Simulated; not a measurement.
# NaNbO3 (Lueshite): band gap by G0W0 on LDA, part 2 of 2

Aim: the quasiparticle gap of NaNbO3 (Lueshite), starting from LDA.

LDA, then G0W0 on it, plane waves, PAW. Known limits of the many-body steps: finite bands, screening cutoff and k mesh; no spin-orbit coupling in G0W0.

So far. Step 2 (Bands along the symmetry lines): Over mesh and path the gap is 1.673 eV, from k = (0.500, 0.500, 0.500) to k = Γ. The least direct gap found is 2.425 eV, at k = Γ. Step 3 (G0W0 on the 4×4×4 mesh): Over 7 of 10 irreducible mesh points the G0W0 gap is 3.047 eV, from k = (-0.500, -0.500, -0.500) to k = Γ. The LDA gap of this run on the mesh is 1.651 eV. The two states that bound the G0W0 gap lie that far apart at the start, so the correction of the gap is 3.047 − 1.651 = +1.396 eV.

The database entry behind the starting cell is an old determination (1925), so it need not match the best structure at ambient conditions.

In doubt: masses and optical values from hybrid runs of this build are listed as unsure (in some of the runs), which bears on the screening that GW takes from such a start.

### Step 4. Spin-orbit coupling in LDA

This run has two-component orbitals with spin-orbit coupling.

This step: DFT, LDA with spin-orbit coupling, plane waves, PAW.

input.yaml reads:

```yaml
crystal:
  lattice:
    - [3.906, 0.0, 0.0]
    - [0.0, 3.906, 0.0]
    - [0.0, 0.0, 3.906]
  atoms:
    - { symbol: Na, position: [0.0, 0.0, 0.0] }
    - { symbol: Nb, position: [0.5, 0.5, 0.5] }
    - { symbol: O, position: [0.5, 0.5, 0.0] }
    - { symbol: O, position: [0.0, 0.5, 0.5] }
    - { symbol: O, position: [0.5, 0.0, 0.5] }
kpoints:
  mp_grid: { grid: [6, 6, 6] }
  band_path:
    path: [[0.0, 0.0, 0.0], [0.0, 0.5, 0.0], [0.5, 0.5, 0.0], [0.5, 0.5, 0.5]]
    npoints: 1
hamiltonian:
  xc: lda
scf:
  occupations: { method: fixed }
  n_extra_bands: 10
magnetization:
  noncollinear: true
  spin_orbit: true
output:
  eigenvalues: true
```

The run is started by

```sh
dft run input.yaml --threads 2 --pin off --max-ram 92160MiB --backend cuda --events-out ev --progress --plain --runs-dir out --devices 1 --max-vram 13GiB  # rebuilt from the run's record
```

Numbers of over 12 decimals in the logs are rounded to 6 here.

The log of the run:

```text
[...]
GPUs: using 1 of 1 available (devices: 1).
[...]
non-collinear run that drives no moment, with spin-orbit: no starting moment large enough to seed its density (crystal.atoms[].spin), no starting occupations that ask for one, no magnetisation constraint and no magnetic field, so the semilocal B_xc is pinned to zero
[...]
GPU FFT provider: cuFFT
GPU libraries: cuBLAS 13.8.2, cuFFT 12.4.0, cuSOLVER 12.3.4
Crystal: 5 atoms, lattice volume = 59.593 Å³
Basis set: ecut = 420 eV, 1189 PW (Γ)
Bands: 50, of which v1, the nominal top of the filled ones, is band 40 counted from 1 (39 counted from 0)
Symmetry: 48 space group operations + 48 with time reversal
[...]
k-points: 20 of 216
Projection manifold: j_resolved (fully-relativistic pseudo-atomic orbitals)
[...]
GPU buffer pool allocated for 19683 grid points (all kernels)
[...]
SCF iter   1: F=—  HF=-7582.397575 eV  |F-HF|=—  |Δ(HF+E_count)|=         —  Δρ=8.52e-2  dr2=4.06e0  dr2_m=0.00e0 (ungated)  ethr=3.10e-3  |M|=0.00e0 ∫|m|=0.00e0 μB  |m|>n=0.0e0 m-floor=0.0e0 τ_xc=0.0e0  β_m=0.30  ⟨swp⟩=4.7  Hψ=2108  notcnv=0  defer=92
[...]
spin=Noncollinear: Resta preconditioning applied to the charge; magnetization (m_x, m_y, m_z) channels mix plain (no charge-response kernel on spin).
SCF iter   2: F=—  HF=-7581.517659 eV  |F-HF|=—  |Δ(HF+E_count)|=   8.80e-1  Δρ=5.16e-2  dr2=1.15e0  dr2_m=0.00e0 (ungated)  ethr=3.10e-3  |M|=0.00e0 ∫|m|=0.00e0 μB  |m|>n=0.0e0 m-floor=0.0e0 τ_xc=0.0e0  β_m=0.44  ⟨swp⟩=2.1  Hψ=929  notcnv=0  defer=86
[...]
SCF iter   8: F=-7581.126198 eV  HF=-7581.126198 eV  |F-HF|=1.91e-9  |Δ(HF+E_count)|=   4.62e-7  Δρ=6.38e-6  dr2=1.52e-8  dr2_m=0.00e0 (ungated)  ethr=2.50e-10  |M|=0.00e0 ∫|m|=0.00e0 μB  |m|>n=0.0e0 m-floor=0.0e0 τ_xc=0.0e0  ⟨swp⟩=11.8  Hψ=1877  notcnv=0
SCF 1 converged in 8 iterations: F = -7581.126198 eV  dr2 = 1.52e-8
[...]
SCF converged after 8 iterations
Magnetization: |M| = 0.0000 μB,  M = (+0.0000, +0.0000, +0.0000) μB
Absolute magnetization: 0.0000 μB (∫|m|)
  site 0: m = (+0.0000, +0.0000, +0.0000) μB, |m| = 0.0000 μB  (R = 1.14 Å)
  site 1: m = (+0.0000, +0.0000, +0.0000) μB, |m| = 0.0000 μB  (R = 0.81 Å)
  site 2: m = (+0.0000, +0.0000, +0.0000) μB, |m| = 0.0000 μB  (R = 0.81 Å)
  site 3: m = (+0.0000, +0.0000, +0.0000) μB, |m| = 0.0000 μB  (R = 0.81 Å)
  site 4: m = (+0.0000, +0.0000, +0.0000) μB, |m| = 0.0000 μB  (R = 0.81 Å)
Free energy (F): -7581.126198 eV
[...]
Internal energy: -7581.126198 eV  (E = F + TS)
E sigma→0 (E₀):  -7581.126198 eV
Fermi energy:    7.460380 eV
[...]
--- Band table (eV; the first three rows and the last of 20) ---
  k-point 0: bands = [... 36 lower, 6.7458, 6.7458, 6.7458, 6.7458, 9.0902, 9.0902, 9.0902, 9.0902, ... 6 higher]
  k-point 1: bands = [... 36 lower, 6.5875, 6.5875, 6.6762, 6.6762, 9.1470, 9.1470, 9.9396, 9.9396, ... 6 higher]
  k-point 2: bands = [... 36 lower, 6.5697, 6.5697, 6.6579, 6.6579, 9.1926, 9.1926, 11.3245, 11.3245, ... 6 higher]
  k-point 19: bands = [... 36 lower, 7.4604, 7.4604, 7.4604, 7.4604, 13.2689, 13.2689, 13.2689, 13.2689, ... 6 higher]
```

Wall time 4.1 s (1 × NVIDIA H100 80GB HBM3 (shared by 6 runs) with 2 threads of AMD EPYC 7R13 (Zen 3), shared host); peak memory 0.92 GiB; 5 s of CPU time.

This step gave:

- gap: 1.630 eV
- valence top at: R
- conduction bottom at: Γ
- least direct gap: 2.344 eV

Over mesh and listed points the gap is 1.630 eV, from k = (0.500, 0.500, 0.500) to k = Γ. The least direct gap found is 2.344 eV, at k = Γ. LDA+SOC against LDA: 1.630 − 1.673 = −0.043 eV, with the same mesh, set of files (read in its fully relativistic form for the spin-orbit run) and cutoff, and both edges at the same k points. The spin-orbit run sees mesh and listed points alone, so its gap is an upper bound: the coupling can move an edge off these points, and the change over the zone, its sign included where it is small, is not known.

### Step 5. Side by side

Each gap is the least one over the points named; times are wall times on shared hosts, not benchmarks. A G0W0 time includes the run's own self-consistent start. Runs with listed points see these and the mesh alone, so an edge that moves elsewhere is missed. Rows marked * are further runs, not shown as steps, whose inputs differ from the G0W0 step on the same start in the columns given; solver thresholds can differ too. Symmetry makes (0.500, 0.500, 0.500) and (-0.500, -0.500, -0.500) one point.

| level | mesh | files, cutoff | bands summed, screening | points | gap (eV) | valence top | conduction bottom | least direct gap (eV) | time |
| --- | --- | --- | --- | --- | --- | --- | --- | --- | --- |
| LDA | 6×6×6 | soft_2 PAW, 420 eV | - | mesh and path | 1.673 | (0.500, 0.500, 0.500) | Γ | 2.425 | 7.5 s |
| LDA+SOC | 6×6×6 | soft_2 PAW, 420 eV | - | mesh and listed points | 1.630 | (0.500, 0.500, 0.500) | Γ | 2.344 | 4.1 s |
| G0W0@LDA* | 4×4×4 | soft_2 PAW, 420 eV | 97, 69 eV | 7 of 10 irreducible mesh points | 2.959 | (-0.500, -0.500, -0.500) | Γ | 3.701 | 4.9 s |
| G0W0@LDA* | 4×4×4 | soft_2 PAW, 420 eV | 239, 138 eV | 7 of 10 irreducible mesh points | 2.962 | (-0.500, -0.500, -0.500) | Γ | 3.745 | 6.9 s |
| G0W0@LDA | 4×4×4 | soft_2 PAW, 420 eV | 492, 230 eV | 7 of 10 irreducible mesh points | 3.047 | (-0.500, -0.500, -0.500) | Γ | 3.856 | 12 s |
| G0W0@LDA* | 4×4×4 | soft_2 PAW, 420 eV | 492, 230 eV, plasmon pole | 7 of 10 irreducible mesh points | 3.003 | (-0.500, -0.500, -0.500) | Γ | 3.816 | 13 s |

### Step 6. Summary of results

```yaml
lda_gap_over_mesh_and_path: 1.673 eV, from k = (0.500, 0.500, 0.500) to k = Γ
g0w0_lda_gap_over_7_of_10_irreducible_mesh_points: 3.047 eV, from k = (-0.500, -0.500, -0.500) to k = Γ
lda_soc_gap_over_mesh_and_listed_points: 1.630 eV
gw_settings: 4×4×4 mesh, 472 empty bands, screening to 230 eV
known_limits: finite bands, screening cutoff and k mesh; no spin-orbit coupling in G0W0
```

In words: Over 7 of 10 irreducible mesh points the G0W0 gap is 3.047 eV, from k = (-0.500, -0.500, -0.500) to k = Γ. The LDA gap of this run on the mesh is 1.651 eV. The two states that bound the G0W0 gap lie that far apart at the start, so the correction of the gap is 3.047 − 1.651 = +1.396 eV. The valence state moves by 6.972 − 7.462 = −0.490 eV and the conduction state by 10.020 − 9.113 = +0.907 eV, on the run's own scale; with 97 bands the edge states move by +0.059 and +1.367 eV, so the split between the edges depends on the bands and cutoff. Both edges that LDA shows over mesh and path lie at k points where levels were corrected. Levels at other points were not corrected, so a lower G0W0 gap elsewhere in the zone is not ruled out. From 97 bands and 69 eV to 492 bands and 230 eV the gap moves by 3.047 − 2.959 = +0.088 eV (rung by rung 2.959, 2.962, 3.047 eV); bands and screening cutoff rise together, so their parts are not told apart. A line in one over the bands through the two highest rungs gives 3.047 + (3.047 − 2.962) × 239 / (492 − 239) = 3.127 eV, and through the pair below 2.962 + (2.962 − 2.959) × 97 / (239 − 97) = 2.964 eV. The two differ by 0.163 eV, not under the 0.030 eV asked, so the law does not hold well over these rungs and the limit is not known. With the plasmon pole model in place of the contour deformation model and all else as in the G0W0@LDA row with 492 bands, the gap differs by 3.003 − 3.047 = −0.044 eV. G0W0 on other starts in this series, not shown as steps and not all at these settings: 3.437 eV on HSE06 (4×4×4, soft_2 PAW, 492 bands, 230 eV) and 3.681 eV on PBE0 (4×4×4, soft_2 PAW, 492 bands, 230 eV). LDA+SOC against LDA: 1.630 − 1.673 = −0.043 eV, with the same mesh, set of files (read in its fully relativistic form for the spin-orbit run) and cutoff, and both edges at the same k points. The spin-orbit run sees mesh and listed points alone, so its gap is an upper bound: the coupling can move an edge off these points, and the change over the zone, its sign included where it is small, is not known. What spin-orbit coupling does to the G0W0 levels was not computed, so no sum with the G0W0 gap is formed. The G0W0 runs are scalar-relativistic. This is the ideal cubic cell; tilts or off-centring, which many perovskites show locally, are not in it. No pair of G0W0 runs that differ in the mesh alone is shown (4×4×4 is a supercell whose nearest images lie 16 Å apart), so the error from the mesh is not known here. G0W0@LDA runs of this series with other atomic data on the same mesh, not shown as steps, give 3.096 eV (hard PAW, 930 eV, 719 bands, screening to 299 eV); where bands and cutoffs differ too, the part of the files is not isolated.

[Paths, hosts, dates, memory and timing lines, banners, echoed tables and standing remarks are left out of the program output.]

[Logs are printed without paths, hosts, clocks, repeated set-up lines and the standing remarks that a program may print on its own settings, such as how far it seeks lower states.]

[Runs of the session that timed out or met a known fault of the program may be left out.]

[Cells called generated may have been cut or substituted from an entry of the Crystallography Open Database or the Materials Project.]

[Hosts, paths, dates, database ids (printed as entryN), source tags and the programs' standing remarks are cut or masked in the printed files.]

[Where an RPA ε∞ is given, it is that of the G0W0 mesh and is not shown converged in it. Names of k-points follow the symmetry that the program found, which can be lower than the space group named. Band edges on a path are those of the sampled points; other points can move an edge, and change direct to indirect where valleys lie close.]

[Hybrid gaps are those of their k-mesh and are not shown converged in it.]
